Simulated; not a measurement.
# Lattice dynamics of GaN (Fm-3m), part 3 of 3

How does GaN (Fm-3m) vibrate, and is this structure a minimum?

DFT LDA, scalar-relativistic, plane waves, PAW; PAW set soft_1.

So far, highest frequency on the path or at a solved wavevector (cm⁻¹): step 6 (the dispersion) 660. The relaxed cell has a = 4.181 Å (conventional setting).

### Step 7. Finite displacements in a supercell

Finite displacements in a 2×2×2 supercell give force constants from forces alone. They are exact at the wavevectors that the supercell holds, where they check the linear-response result.

Contents of input.yaml:

```yaml
crystal:
  lattice:
    - [0.0, 2.0905572122, 2.0905572122]
    - [2.0905572122, 0.0, 2.0905572122]
    - [2.0905572122, 2.0905572122, 0.0]
  atoms:
    - { symbol: Ga, position: [0.0, 0.0, 0.0] }
    - { symbol: "N", position: [0.5, 0.5, 0.5] }
kpoints:
  mp_grid: { grid: [12, 12, 12] }
hamiltonian:
  xc: lda
  pseudopotentials: { kind: paw, paw: { folder: soft_1 }, xc_functional: pbe }
scf:
  occupations: { method: fixed }
output:
  eigenvalues: true
phonons:
  method: fd
  supercell: [2, 2, 2]
  temperatures: { t_max: 1000, t_step: 50 }
  qpath:
    path:
      - [[0.0, 0.0, 0.0], [0.5, 0.0, 0.5], [0.625, 0.25, 0.625]]
      - [[0.375, 0.375, 0.75], [0.0, 0.0, 0.0], [0.5, 0.5, 0.5], [0.5, 0.25, 0.75], [0.5, 0.0, 0.5]]
    npoints: 10
  non_analytic_term:
    high_frequency_dielectric_tensor: [[7.9174, 0.0, 0.0], [0.0, 7.9174, 0.0], [0.0, 0.0, 7.9174]]
    born_effective_charges:
      - { species: Ga, tensor: [[3.545, 0.0, 0.0], [0.0, 3.545, 0.0], [0.0, 0.0, 3.545]] }
      - { species: "N", tensor: [[-3.545, 0.0, 0.0], [0.0, -3.545, 0.0], [0.0, 0.0, -3.545]] }
    source: "zone-centre run at this cell"
```

Command:

```
> dft run input.yaml --threads 4 --pin off --max-ram 10240MiB --backend cpu --events-out ev --progress --plain --runs-dir out
```

Numbers of over 12 decimals in the logs are rounded to 6 here.

Log:

```text
[...]
Crystal: 16 atoms, lattice volume = 146.186 Å³
Basis set: ecut = 420 eV, 2837 PW (Γ)
Bands: 88, of which v1, the nominal top of the filled ones, is band 72 counted from 1 (71 counted from 0)
Symmetry: 384 space group operations
k-points: 16 of 216
[...]
SCF iter   1: F=—  HF=-32649.728891 eV  |F-HF|=—  |Δ(HF+E_count)|=         —  Δρ=2.77e-7  dr2=4.06e-11  ethr=1.00e-12  ⟨swp⟩=3.0  Hψ=3601  notcnv=0
[...]
SCF iter   2: F=-32649.728891 eV  HF=-32649.728891 eV  |F-HF|=3.64e-12  |Δ(HF+E_count)|=  3.64e-12  Δρ=1.51e-7  dr2=1.18e-11  ethr=1.00e-12  ⟨swp⟩=3.6  Hψ=4061  notcnv=0
SCF 1 converged in 2 iterations: F = -32649.728891 eV  dr2 = 1.18e-11
[...]
Symmetry: 8 space group operations
k-points: 30 of 216 (time reversal used)
[...]
SCF iter   8: F=-32649.728851 eV  HF=-32649.728851 eV  |F-HF|=7.28e-12  |Δ(HF+E_count)|=  3.64e-11  Δρ=4.34e-8  dr2=1.47e-12  ethr=1.00e-12  ⟨swp⟩=5.0  Hψ=12958  notcnv=0
SCF 2 converged in 8 iterations: F = -32649.728851 eV  dr2 = 1.47e-12
[...]
SCF iter   8: F=-32649.728862 eV  HF=-32649.728862 eV  |F-HF|=3.64e-12  |Δ(HF+E_count)|=  3.64e-12  Δρ=9.82e-9  dr2=9.53e-14  ethr=1.00e-12  ⟨swp⟩=4.8  Hψ=9605  notcnv=0
SCF 3 converged in 8 iterations: F = -32649.728862 eV  dr2 = 9.53e-14
[...]
SCF converged after 2 iterations
Free energy (F): -32649.728891 eV
[...]
Internal energy: -32649.728891 eV  (E = F + TS)
E sigma→0 (E₀):  -32649.728891 eV
Fermi energy:    13.401177 eV
[...]
--- Band table (eV; the first three rows and the last of 16) ---
  k-point 0: bands = [... 68 lower, 13.2290, 13.2290, 13.2290, 13.2290, 14.0017, 14.0017, 14.0017, 16.0602, ... 12 higher]
  k-point 1: bands = [... 68 lower, 12.9515, 12.9515, 13.1926, 13.1926, 14.6589, 14.6589, 14.6589, 16.7346, ... 12 higher]
  k-point 2: bands = [... 68 lower, 12.9061, 12.9061, 13.1012, 13.1012, 15.9669, 15.9669, 15.9669, 17.8227, ... 12 higher]
  k-point 15: bands = [... 68 lower, 12.1423, 12.1423, 12.9188, 12.9188, 18.6461, 18.6461, 18.7009, 18.7009, ... 12 higher]
--- Phonons: 2 displaced members + reference (amplitude 0.0025 Å, Σ member SCF iterations 16) ---
  symmetry images taken by strict's conditions (phonons.symmetry_images: auto; settled by no image being taken that strict refuses); asymmetry of the core-correction force 1.1e-15 eV/Å at the most on a site, 1.3e-14 eV/Å summed over every site of the supercell
  ASR residual: 3.476e-4 → 0.000e0 eV/Å²; symmetrization residual: 3.000e-5 eV/Å²
  largest component of a force at the reference: 5.0e-29 eV/Å
  ASR residual per site (eV/Å²): 3.48e-4 6.52e-5
  Γ frequencies (cm⁻¹): 0.00 0.00 0.00 257.22 257.22 257.22
[...]
```

Elapsed: 25 s, on 4 threads of Arm Neoverse V1, shared host; peak memory 0.76 GiB.

This step gave:

```
atoms in the supercell                                  : 16
sum-rule residual before enforcement                    : 3.48e-4 eV/Å²
highest frequency on the path or at a solved wavevector : 657.7 cm⁻¹
```

Interpolated from a 2×2×2 supercell, rough between the solved points, with the LO-TO term (at Γ the limit along the path; where Γ stands inside the path, tables give the limit on arrival). The phonon branches at the labelled points (cm⁻¹):

| point | branch 1 | branch 2 | branch 3 | branch 4 | branch 5 | branch 6 |
| --- | --- | --- | --- | --- | --- | --- |
| Γ | 0 | 0 | 0 | 257 | 257 | 658 |
| halfway | 148 | 148 | 238 | 328 | 328 | 599 |
| X | 167 | 167 | 258 | 431 | 431 | 588 |
| halfway | 162 | 195 | 256 | 414 | 450 | 571 |
| U | 148 | 250 | 250 | 368 | 497 | 525 |
| jump to K | 148 | 250 | 250 | 368 | 497 | 525 |
| halfway | 114 | 174 | 202 | 275 | 333 | 624 |
| Γ | 0 | 0 | 0 | 257 | 257 | 658 |
| halfway | 110 | 110 | 228 | 228 | 262 | 655 |
| L | 156 | 156 | 195 | 195 | 379 | 648 |
| halfway | 152 | 190 | 302 | 327 | 378 | 591 |
| W | 204 | 232 | 232 | 424 | 491 | 491 |
| halfway | 186 | 192 | 254 | 427 | 444 | 557 |
| X | 167 | 167 | 258 | 431 | 431 | 588 |

The phonon branches as a text plot (rows in cm⁻¹):

```
    644 |***                     *******************
    617 |   ***                **                   **
    589 |      ********      **                       *        **
    562 |              **   *                          *      *
    534 |                ***                            *   **
    507 |                 *                              * *
    480 |               ** *                             ***
    452 |              *    *                           *   ***
    425 |           ****                               * ********
    397 |        ***    *    **
    370 |       *        **    *               ****** * *
    343 |                  *    *             *      * *
    315 |    ***             **  *           *        **
    288 |   *              **  ** **                *   *
    260 |***    ***********  **     ******  *        *      *****
    233 |      *         * **    ****     ***      **    ***
    206 |    **        **    *****         * ******    *******
    178 |        ******         * **      *         *** *    ****
    151 |   *  **      *****     *            **********
    123 |  * **             ***** ***    *   *
     96 |   *                    *         **
     69 | **                      ****  * *
     41 | *                         **   *
     14 |*                           ****
         Γ           X  U|K            Γ         L        W     X
```

Tetrahedra on a 26×26×26 mesh, mean over bins of 10 cm-1. Interpolated from a 2×2×2 supercell, rough between the solved points. Phonon density of states against wavenumber; read off at these points:

wavenumber (cm⁻¹), phonon density of states (1/cm⁻¹/cell) and a bar:
```
        5     0.0000 
       25     0.0001 
       45     0.0005 #
       75     0.0015 ##
       95     0.0028 ###
      115     0.0055 ######
      135     0.0165 #################
      145     0.0286 ##############################
      165     0.0258 ###########################
      185     0.0146 ###############
      205     0.0165 #################
      225     0.0149 ################
      255     0.0177 ###################
      265     0.0205 #####################
      275     0.0198 #####################
      295     0.0164 #################
      315     0.0137 ##############
      325     0.0162 #################
      345     0.0113 ############
      365     0.0103 ###########
      385     0.0079 ########
      405     0.0078 ########
      435     0.0055 ######
      455     0.0044 #####
      475     0.0031 ###
      495     0.0007 #
      525     0.0026 ###
      545     0.0046 #####
      565     0.0073 ########
      585     0.0113 ############
      615     0.0084 #########
      635     0.0085 #########
      655     0.0030 ###
```

At Γ the two methods differ by at most 0.0 cm⁻¹.

### Step 8. What came out

```
space group after relaxation (within 0.01 Å)            : Fm-3m
volume per atom                                         : 9.14 Å³
gap on the k-mesh                                       : 0.601 eV
highest optical mode at the zone centre (no LO-TO term) : 257 cm⁻¹
top of the zone-centre spectrum with the field          : 658 cm⁻¹
lowest optical zone-centre mode                         : 257 cm⁻¹
mean high-frequency dielectric constant                 : 7.92
mean static dielectric constant                         : 51.8
largest Born charge (third of the trace)                : 3.54 e
lowest mode on the q mesh (acoustic modes at Γ apart)   : 118 cm⁻¹
highest frequency on the path or at a solved wavevector : 660 cm⁻¹
zero-point energy per atom                              : 61.1 meV
heat capacity at 300 K                                  : 19.9 J/(mol atoms K)
vibrational entropy at 300 K                            : 19.7 J/(mol atoms K)
Debye temperature (second moment)                       : 684 K
imaginary modes on the 4×4×4 q mesh                     : none
```

The structure is a minimum as far as tested: no mode is imaginary at the 8 irreducible wavevectors of the 4×4×4 mesh, and the softest away from the acoustic zeros lies at 118 cm⁻¹. Without the field, the optical modes at Γ form one degenerate level at 257 cm⁻¹. The highest mode in this list at Γ, 257.2 cm⁻¹, is mostly motion of N (83 % of the kinetic energy). With the macroscopic field of the longitudinal modes the top of the zone-centre spectrum lies at 658 cm⁻¹, against 257 cm⁻¹ without it. Lattice motion raises the mean dielectric constant from 7.917 to 51.77. The strongest infrared line is at 257 cm⁻¹. Finite displacements and linear response differ by 0.0 cm⁻¹ in the highest zone-centre mode. The PAW files were made for PBE and serve the other functionals too. These are harmonic frequencies at zero temperature: anharmonic shifts, linewidths and thermal expansion are left out.

[Logs are printed without paths, hosts, clocks, repeated set-up lines and the standing remarks that a program may print on its own settings, such as how far it seeks lower states.]

[Hosts, paths, dates, database ids (printed as entryN), source tags and the programs' standing remarks are cut or masked in the printed files.]
